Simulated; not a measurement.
# The ZnS/CdS superlattice along [001]: levels across the interface

Wanted: how the levels line up in the ZnS/CdS superlattice along [001]. Spin–orbit coupling is left out of the bands throughout.

Calculated with an electronic-structure code; DFT, LDA, plane-wave PAW, default files, scalar-relativistic.

Report form: the programs' logs are mostly left out.

### Step 1. The structure

The cell holds 16 atoms: 4 Zn, 8 S and 4 Cd. Cell: a = 3.973 Å, b = 3.973 Å, c = 22.474 Å, α = 90.0°, β = 90.0°, γ = 90.0°. It derives from ZnS and CdS. How the cell was made: superlattice; lower half ZnS; upper half CdS; 8 atomic planes a side; in-plane lattice 5.6185 Å as the cubic edge; in-plane lattice (Å): 5.6185. The structure's axis is c.

As a file:

```cif
data_structure
_symmetry_space_group_name_H-M 'P 1'
_symmetry_Int_Tables_number 1
_cell_length_a 3.9729
_cell_length_b 3.9729
_cell_length_c 22.4740
_cell_angle_alpha 90.000
_cell_angle_beta 90.000
_cell_angle_gamma 90.000
_cell_volume 354.72
loop_
_atom_site_label
_atom_site_type_symbol
_atom_site_fract_x
_atom_site_fract_y
_atom_site_fract_z
_atom_site_occupancy
Zn1 Zn 0.00000 0.00000 0.00000 1
S2 S 0.50000 0.00000 0.05749 1
Zn3 Zn 0.50000 0.50000 0.11498 1
S4 S 0.00000 0.50000 0.17247 1
Zn5 Zn 0.00000 0.00000 0.22996 1
S6 S 0.50000 0.00000 0.28745 1
Zn7 Zn 0.50000 0.50000 0.34494 1
S8 S 0.00000 0.50000 0.40242 1
Cd9 Cd 0.00000 0.00000 0.45991 1
S10 S 0.50000 0.00000 0.52742 1
Cd11 Cd 0.50000 0.50000 0.59494 1
S12 S 0.00000 0.50000 0.66245 1
Cd13 Cd 0.00000 0.00000 0.72996 1
S14 S 0.50000 0.00000 0.79747 1
Cd15 Cd 0.50000 0.50000 0.86498 1
S16 S 0.00000 0.50000 0.93249 1
```

### Step 2. Relaxing the atoms

Atoms near a foreign or missing neighbour move off the ideal sites, so they are relaxed first.

input.yaml reads:

```yaml
crystal:
  lattice:
    - [3.9728794501, 0.0, 0.0]
    - [0.0, 3.9728794501, 0.0]
    - [0.0, 0.0, 22.474]
  atoms:
    - { symbol: Zn, position: [0.0, 0.0, 0.0] }
    - { symbol: S, position: [0.5, 0.0, 0.0574892098] }
    - { symbol: Zn, position: [0.5, 0.5, 0.1149784195] }
    - { symbol: S, position: [0.0, 0.5, 0.1724676293] }
    - { symbol: Zn, position: [0.0, 0.0, 0.229956839] }
    - { symbol: S, position: [0.5, 0.0, 0.2874460488] }
    - { symbol: Zn, position: [0.5, 0.5, 0.3449352585] }
    - { symbol: S, position: [0.0, 0.5, 0.4024244683] }
    - { symbol: Cd, position: [0.0, 0.0, 0.459913678] }
    - { symbol: S, position: [0.5, 0.0, 0.5274244683] }
    - { symbol: Cd, position: [0.5, 0.5, 0.5949352585] }
    - { symbol: S, position: [0.0, 0.5, 0.6624460488] }
    - { symbol: Cd, position: [0.0, 0.0, 0.729956839] }
    - { symbol: S, position: [0.5, 0.0, 0.7974676293] }
    - { symbol: Cd, position: [0.5, 0.5, 0.8649784195] }
    - { symbol: S, position: [0.0, 0.5, 0.9324892098] }
kpoints:
  mp_grid: { grid: [6, 6, 1] }
scf:
  occupations: { method: fermi_dirac, width: 0.02 }
  n_extra_bands: 16
hamiltonian:
  xc: lda
  pseudopotentials: { kind: paw }
output:
  forces: true
relax:
  f_tol: 0.03
  max_steps: 40
  cell: { fix: [a, b, angles] }
```

Started as:

```console
$ dft run input.yaml --threads 3 --pin off --max-ram 8192MiB --backend cpu --events-out ev --progress --plain --runs-dir out
```

Wall time 93 s (3 threads of Intel Xeon at 2.80GHz (Skylake/Cascade Lake), shared host); peak memory 1.1 GiB; 3.8 min of CPU time.

Relaxation path:

| step | energy less that of the first step (eV) | largest force component (eV/Å) | pressure (GPa) | volume (Å³) |
| --- | --- | --- | --- | --- |
| 1 | 0.0000 | 1.5060 | -2.99 | 354.72 |
| 2 | -0.4359 | 0.4319 | -1.63 | 345.29 |
| 3 | -0.4668 | 0.0334 | -1.02 | 341.93 |
| 4 | -0.4670 | 0.0021 | -1.05 | 342.06 |
| 5* | -0.4647 | 0.0021 | -1.05 | 342.06 |

Relaxation steps marked * repeat the geometry before them on a plane-wave basis chosen anew for their cell, so energy and pressure can jump there.

Forces are held to the 4 operations that the run works with; a distortion that breaks them can't arise in this run.

| cell as run | before | after | change |
| --- | --- | --- | --- |
| a (Å) | 3.973 | 3.973 | +0.0 % |
| b (Å) | 3.973 | 3.973 | +0.0 % |
| c (Å) | 22.474 | 21.672 | -3.6 % |
| volume (Å³/atom) | 22.17 | 21.38 | -3.6 % |

The atoms that moved most (Å, as changes of fractional coordinates times the final cell):

| atom | dx | dy | dz | length |
| --- | --- | --- | --- | --- |
| S8 | 0.000 | 0.000 | -0.220 | 0.220 |
| S16 | 0.000 | 0.000 | 0.220 | 0.220 |
| Cd15 | 0.000 | 0.000 | 0.188 | 0.188 |
| Zn7 | 0.000 | 0.000 | -0.186 | 0.186 |
| S14 | 0.000 | 0.000 | 0.161 | 0.161 |
| S6 | 0.000 | 0.000 | -0.160 | 0.160 |
| Cd13 | 0.000 | 0.000 | 0.135 | 0.135 |
| Zn5 | 0.000 | 0.000 | -0.134 | 0.134 |

This step gave:

```yaml
free_energy: -52423.9903 eV
fermi_energy: 7.372 eV
gap_by_band_count: 1.295 eV
symmetry_operations: 4
pressure: -1.045 GPa
```

The relaxation ends with a largest force component of 0.0021 eV/Å.

### Step 3. Layer-resolved bands, DOS and potential

The main run: states along the in-plane path, weighed by the side they lie on, with the projected DOS and the planar potential.

input.yaml reads:

```yaml
crystal:
  lattice:
    - [3.9728794501, 0.0, 0.0]
    - [0.0, 3.9728794501, 0.0]
    - [0.0, 0.0, 21.6717519241]
  atoms:
    - { symbol: Zn, position: [0.0, 0.0, -0.001462744] }
    - { symbol: S, position: [0.5, 0.0, 0.0548528911] }
    - { symbol: Zn, position: [0.5, 0.5, 0.1111489569] }
    - { symbol: S, position: [0.0, 0.5, 0.167462647] }
    - { symbol: Zn, position: [0.0, 0.0, 0.2237754749] }
    - { symbol: S, position: [0.5, 0.0, 0.2800686314] }
    - { symbol: Zn, position: [0.5, 0.5, 0.3363742972] }
    - { symbol: S, position: [0.0, 0.5, 0.3922903241] }
    - { symbol: Cd, position: [0.0, 0.0, 0.4612702089] }
    - { symbol: S, position: [0.5, 0.0, 0.5299969719] }
    - { symbol: Cd, position: [0.5, 0.5, 0.5987229354] }
    - { symbol: S, position: [0.0, 0.5, 0.6674541609] }
    - { symbol: Cd, position: [0.0, 0.0, 0.7361816838] }
    - { symbol: S, position: [0.5, 0.0, 0.8049127048] }
    - { symbol: Cd, position: [0.5, 0.5, 0.8736386389] }
    - { symbol: S, position: [0.0, 0.5, 0.9426216412] }
kpoints:
  mp_grid: { grid: [6, 6, 2] }
scf:
  occupations: { method: fermi_dirac, width: 0.02 }
  n_extra_bands: 18
hamiltonian:
  xc: lda
  pseudopotentials: { kind: paw }
output:
  forces: true
  stress: true
  write_potential: true
  volumetric_format: []
  dos:
    projected: true
    de: 0.05
    e_range: [-30, 12]
    nscf_kmesh: { grid: [10, 10, 2] }
    method: { smearing: { sigma: 0.1, scheme: gaussian } }
  eigenstates:
    kpoints:
      - [0.5, 0.5, 0.0]
      - [0.46428571, 0.46428571, 0.0]
      - [0.42857143, 0.42857143, 0.0]
      - [0.39285714, 0.39285714, 0.0]
      - [0.35714286, 0.35714286, 0.0]
      - [0.32142857, 0.32142857, 0.0]
      # [... 26 more points ...]
      - [0.5, 0.4, 0.0]
      - [0.5, 0.45, 0.0]
    e_range: [-8.0, 6.0]
    unfold:
      supercell_matrix: [[1, 0, 0], [0, 1, 0], [0, 0, 1]]
      layers: { axis: 3, edges: [0.11247, 0.28996, 0.60245, 0.78996] }
```

It took 1.9 min on 3 threads; peak memory 1.5 GiB; 5.3 min of CPU time.

Numbers from this step:

```yaml
free_energy: -52423.9921 eV
fermi_energy: 7.373 eV
symmetry_operations: 8
pressure: -1.043 GPa
gap_on_the_k_mesh: 1.296 eV
zero_of_energy: valence-band maximum
share_of_occupied_states_in_no_projected_shell: 0.0114 of the occupied states in the window
```

A(k,E), total over k along the path and E. Zero: valence-band maximum.

Ten even steps from '_' (0.1 eV⁻¹) to '@' (24.9 eV⁻¹), each cell a mean:
```
....::::..::::----::::..__________......______________......::::::....
::....::::--::::::::..................______________....::::........::
--------::::........::::::::::::..::..................::::::--::------
__......________....__................::::....::::::::..______......__
______________________....................::::......__________________
____________________________..________________________________________
______________________________________________________________________
______________________________________________________________________
______________________________________________________________________
______________________..............__________________________________
________________..::::::::::::::--::::::::::::::::..__________________
__________..::--::::::::..::::::::::::::----====--------::____________
____..--==----::::::::----::::::::..........::::----==----==--::..____
****++==::......::::::::..::::..::----::::..____......--------==++****
----::....::::::::::..::::::..::::..........______________..::::------
____......::::::......____________....__..____________________________
....::::............................__..____..................::::....
........::::........________________......::..::::::::::::::::........
::::::....________________________________......................::::::
--::::::::::..............................................::::::::::--
%%%%%%@@@@@@@@@@@@%%%%%%%%%%%%%%%%%%%%%%@@@@@@@@@@@@@@@@@@@@@@@@%%%%%%
--------------::------------------------::::::::----------------------
```
Columns: k along the path (Å⁻¹) from 0 to 2.70; rows upwards: E (eV) from -7.04 to 5.50.

A(k,E), ZnS middle over k along the path and E. Zero: valence-band maximum.

Values in eV⁻¹, 12 rows by 16 columns, each cell a mean:
```
0.8 1.1 1.4 1.8 1.0 0.4 0.3 0.4 0.6 0.2 0.1 0.1 0.7 1.1 1.0 0.8
0.8 0.8 0.4 0.4 1.3 1.3 1.0 1.1 0.8 0.8 0.7 0.9 0.8 0.7 0.9 0.8
0.2 0.1 0.0 0.0 0.2 0.8 1.2 1.0 0.8 0.6 0.6 0.4 0.1 0.0 0.1 0.2
0.0 0.0 0.0 0.0 0.0 0.1 0.1 0.1 0.1 0.0 0.0 0.0 0.0 0.0 0.0 0.0
0.0 0.0 0.0 0.0 0.0 0.1 0.1 0.1 0.0 0.0 0.0 0.0 0.0 0.0 0.0 0.0
0.0 0.0 0.1 0.4 0.8 1.0 1.1 1.1 0.9 0.8 0.4 0.3 0.2 0.1 0.0 0.0
0.2 0.6 1.4 1.2 0.9 1.1 1.1 1.1 1.0 1.2 2.0 2.2 1.6 1.2 0.5 0.2
2.3 1.6 0.8 0.8 1.2 1.4 1.6 1.5 1.4 1.0 0.5 0.4 1.1 1.5 1.7 2.3
0.6 0.8 1.0 1.2 0.9 0.7 0.5 0.6 0.6 0.5 0.3 0.3 0.2 0.3 0.7 0.5
0.8 1.2 1.2 0.9 0.7 0.4 0.2 0.3 0.7 0.9 0.8 0.8 0.9 1.2 1.2 0.8
2.8 2.4 1.8 1.6 1.6 1.5 1.5 1.5 1.6 1.7 2.2 2.2 2.2 2.2 2.3 2.8
4.5 4.6 4.9 5.0 5.1 5.1 5.1 5.1 5.1 5.1 5.1 5.1 5.0 4.8 4.6 4.5
```
Columns: k along the path (Å⁻¹) from 0 to 2.70; rows upwards: E (eV) from -7.04 to 5.50.

A(k,E), CdS middle over k along the path and E. Zero: valence-band maximum.

Ten even steps from '0' (0.02 eV⁻¹) to '9' (3.43 eV⁻¹), each cell a mean:
```
01222223543200100232100000012233210
32233332212122333100000000112222223
55444432111211111122111111123544455
11221111210012221101101222221012211
10000000011110001101222111100000001
00000000001101110011000000000000000
00000000000010001000000000000000000
00000000000001110000000000000000000
00000000000000000000000000000000000
00000000000112221110000000000000000
00000000133343334333333343000000000
00000134333323333334555424652000000
00145443334454443221112233336643100
99864323433211112332211111123466899
23222232220111011012111000000012332
00001211011000000110211000000000000
44443222111111111101112122222344444
11111111111111111111232333333211111
00000000000000000000000000000000000
00000000000000000000000000000000000
00000000000000000000000000000000000
55655432211000000011223344455556655
```
Columns: k along the path (Å⁻¹) from 0 to 2.70; rows upwards: E (eV) from -7.04 to 5.50.

Peaks of A(k,E) at the labelled points: for each region the eleven nearest the zero at most, each over 6 % of that point's highest, less those above the energy where the solved bands run out; weight and spread sum the levels within three half widths or 0.3 eV, so near peaks share levels. Peaks of the spectral function, the first 40 of 93 rows:

| point | weight on | E (eV) | A (1/eV) | weight near the peak | rms spread of levels (eV) |
| --- | --- | --- | --- | --- | --- |
| M | total | -5.04 | 14.97 | 4 | 0.026 |
| M | total | -4.14 | 16.1 | 4 | 0.003 |
| M | total | -2.84 | 10.61 | 4 | 0.092 |
| M | total | -2.66 | 12.63 | 8 | 0.174 |
| M | total | -2.38 | 27.57 | 12 | 0.155 |
| M | total | -2.14 | 13.77 | 10 | 0.148 |
| M | total | -2.04 | 12.36 | 4 | 0.062 |
| M | total | 3.24 | 8.216 | 2 | 0.002 |
| M | total | 4.14 | 21.8 | 6 | 0.029 |
| M | total | 4.74 | 9.193 | 4 | 0.12 |
| M | total | 4.98 | 9.155 | 4 | 0.12 |
| M | ZnS middle | -5.78 | 5.332 | 2.644 | 0.13 |
| M | ZnS middle | -5.02 | 6.081 | 1.575 | 0.02 |
| M | ZnS middle | -2.84 | 3.712 | 1.444 | 0.091 |
| M | ZnS middle | -2.66 | 3.51 | 1.905 | 0.16 |
| M | ZnS middle | -2.38 | 2.765 | 1.657 | 0.186 |
| M | ZnS middle | -2.02 | 3.363 | 0.981 | 0.055 |
| M | ZnS middle | 3.24 | 1.033 | 0.249 | 0.002 |
| M | ZnS middle | 4.16 | 3.277 | 0.9 | 0.028 |
| M | ZnS middle | 4.76 | 0.879 | 0.71 | 0.094 |
| M | ZnS middle | 4.98 | 2.41 | 0.71 | 0.094 |
| M | CdS middle | -6.76 | 4.882 | 1.442 | 0.039 |
| M | CdS middle | -4.16 | 5.215 | 1.319 | 0.002 |
| M | CdS middle | -2.38 | 7.568 | 2.575 | 0.111 |
| M | CdS middle | -2.16 | 2.909 | 2.486 | 0.105 |
| M | CdS middle | 3.24 | 1.967 | 0.482 | 0.002 |
| M | CdS middle | 4.14 | 4.722 | 1.25 | 0.023 |
| M | CdS middle | 4.74 | 2.317 | 0.725 | 0.104 |
| M | CdS middle | 4.98 | 1.014 | 0.725 | 0.104 |
| Γ | total | -2.64 | 10.6 | 4 | 0.07 |
| Γ | total | -2.52 | 10.69 | 4 | 0.07 |
| Γ | total | -2.22 | 9.323 | 3 | 0.138 |
| Γ | total | -1.84 | 9.037 | 2 | 0 |
| Γ | total | -1.34 | 11.67 | 6 | 0.095 |
| Γ | total | -1.2 | 13.88 | 6 | 0.095 |
| Γ | total | -0.48 | 12.35 | 4 | 0.049 |
| Γ | total | -0.44 | 12.38 | 4 | 0.049 |
| Γ | total | 0 | 12.52 | 3 | 0.006 |
| Γ | total | 1.3 | 4.193 | 1 | 0 |
| Γ | total | 2.6 | 6.585 | 2 | 0.045 |

The DOS has structure finer than the step of the table below, so its rows give means over 1 eV, whole bins alone (the curve runs from -14.9 to 5.99 eV). Peaks (eV: height): total -7.8: 59.1, -7.4: 65.7, -6.4: 59.2, -6.1: 70.4; S 3p -7.8: 4.40, -6.5: 5.84, -4.3: 7.15, -1.6: 14.5; Zn 3d -6.4: 52.9, -6.1: 68.1; Cd 4d -7.8: 54.2, -7.4: 63.8; S 3s -12.1: 30.7.

* holds the states left over by the projection beside any projected weight of its own, shared among the starred shells. Table of DOS by E, zero at the valence-band maximum; means over each step; 7 of 9 lines; values in states/eV/cell:

| E (eV) | total | S 3p | Zn 3d | Cd 4d | S 3s | Cd 5s | Zn 4s |
| --- | --- | --- | --- | --- | --- | --- | --- |
| -14 | 0 | 0 | 0 | 0 | 0 | 0 | 4.9e-6 |
| -13 | 2.52 | 0.0170 | 0.0297 | 0.0240 | 1.83 | 0.165 | 0.456 |
| -12 | 13.5 | 0.0391 | 0.297 | 0.678 | 11.4 | 0.574 | 0.431 |
| -11 | 0 | 0 | 0 | 0 | 0 | 0 | 0 |
| -10 | 0 | 0 | 0 | 0 | 0 | 0 | 0 |
| -9 | 0 | 0 | 0 | 0 | 0 | 0 | 0 |
| -8 | 22.5 | 1.40 | 0.0837 | 20.8 | 0.0406 | 0.0926 | 0.0265 |
| -7 | 24.1 | 1.06 | 5.90 | 16.5 | 0.395 | 0.138 | 0.126 |
| -6 | 33.4 | 1.50 | 31.0 | 0.282 | 0.210 | 0.0505 | 0.268 |
| -5 | 4.91 | 2.93 | 0.534 | 0.0665 | 0.145 | 0.236 | 0.941 |
| -4 | 7.48 | 4.43 | 0.517 | 0.276 | 0.364 | 1.32 | 0.458 |
| -3 | 7.46 | 5.77 | 0.437 | 0.249 | 0.256 | 0.285 | 0.179 |
| -2 | 13.9 | 11.8 | 0.534 | 0.468 | 0.167 | 0.178 | 0.129 |
| -1 | 12.1 | 10.6 | 0.445 | 0.486 | 0.0625 | 0.0616 | 0.0423 |
| 0 | 2.08 | 1.84 | 0.0829 | 0.0959 | 0.00593 | 0.00453 | 0.00369 |
| 1 | 0.0114 | 7.0e-4 | 0 | 0 | 0.00360 | 0.00523 | 0.00175 |
| 2 | 0.304 | 0.0664 | 7.0e-4 | 0.00127 | 0.0646 | 0.131 | 0.0303 |
| 3 | 3.43 | 0.629 | 0.00631 | 0.00529 | 0.329 | 0.903 | 0.564 |
| 4 | 9.95 | 1.71 | 0.0182 | 0.0171 | 0.432 | 1.83 | 1.50 |
| 5 | 8.27 | 1.41 | 0.0136 | 0.0130 | 0.112 | 1.01 | 1.06 |

This run's widths, added to any smearing of the DOS itself: Gaussian 0.15 eV, Lorentzian 0.2 eV. Table of intensity by binding energy, zero at the valence-band maximum; values in % of the maximum within 13 eV:

| binding energy (eV) | 21.2 eV | 40.8 eV | 1486.7 eV | 9251.7 eV |
| --- | --- | --- | --- | --- |
| -1 | 0.585 | 0.0959 | 0.147 | 0.153 |
| 0 | 4.83 | 0.476 | 0.801 | 0.738 |
| 1 | 29.2 | 2.48 | 4.40 | 4.29 |
| 2 | 30.9 | 2.49 | 4.69 | 5.27 |
| 3 | 16.4 | 1.56 | 3.07 | 4.59 |
| 4 | 13.5 | 1.87 | 3.78 | 9.71 |
| 5 | 10.6 | 1.77 | 3.57 | 6.43 |
| 6 | 36.5 | 19.1 | 36.9 | 15.2 |
| 7 | 28.9 | 27.0 | 28.9 | 28.9 |
| 8 | 38.5 | 36.8 | 36.9 | 36.7 |
| 9 | 1.77 | 1.58 | 1.70 | 1.76 |
| 10 | 0.656 | 0.568 | 0.689 | 0.926 |
| 11 | 0.355 | 0.366 | 0.648 | 1.58 |
| 12 | - | 4.47 | 15.8 | 58.1 |
| 13 | - | 0.502 | 2.13 | 8.89 |
| 14 | - | 0.122 | 0.261 | 0.757 |

Maxima picked by a test of local sharpness, so broad peaks and shoulders can be missing; peaks within 0.45 eV of a curve's cut are left out. Valence peaks, by row:

| photon energy (eV) | binding energy (eV) | height (% of the maximum within 13 eV) | main shell | its share (%) |
| --- | --- | --- | --- | --- |
| 21.2 | 7.685 | 99.11 | Cd 4d | 92.67 |
| 21.2 | 7.485 | 100 | Cd 4d | 95.18 |
| 21.2 | 6.385 | 49.53 | Zn 3d | 75.07 |
| 21.2 | 4.285 | 17.16 | S 3p | 88.68 |
| 21.2 | 1.635 | 34.34 | S 3p | 94.05 |
| 40.8 | 12.13 | 5.959 | Cd 4d | 51.66 |
| 40.8 | 7.485 | 100 | Cd 4d | 99.26 |
| 40.8 | 6.185 | 24.74 | Zn 3d | 87.54 |
| 1487 | 12.13 | 21.03 | S 3s | 80.66 |
| 1487 | 7.485 | 100 | Cd 4d | 98.19 |
| 1487 | 6.185 | 47.55 | Zn 3d | 92.34 |
| 1487 | 4.285 | 4.521 | S 3p | 30.8 |
| 1487 | 1.635 | 5.162 | S 3p | 57.26 |
| 9252 | 12.13 | 78.51 | S 3s | 89.71 |
| 9252 | 7.485 | 100 | Cd 4d | 97.54 |
| 9252 | 6.385 | 18.66 | Zn 3d | 66.09 |
| 9252 | 6.185 | 18.79 | Zn 3d | 71.68 |
| 9252 | 4.285 | 12.45 | Cd 5s | 53.46 |
| 9252 | 1.735 | 5.582 | S 3p | 41.19 |

(Continued in part 2 of 2.)

[Logs are printed without paths, hosts, clocks, repeated set-up lines and the standing remarks that a program may print on its own settings, such as how far it seeks lower states.]

[Hosts, paths, dates, database ids (printed as entryN), source tags and the programs' standing remarks are cut or masked in the printed files.]

[Maps of the electrostatic potential energy from the program leave out the sawtooth potential of an applied field or a dipole correction, so their vacuum need not be flat; work functions include it.]
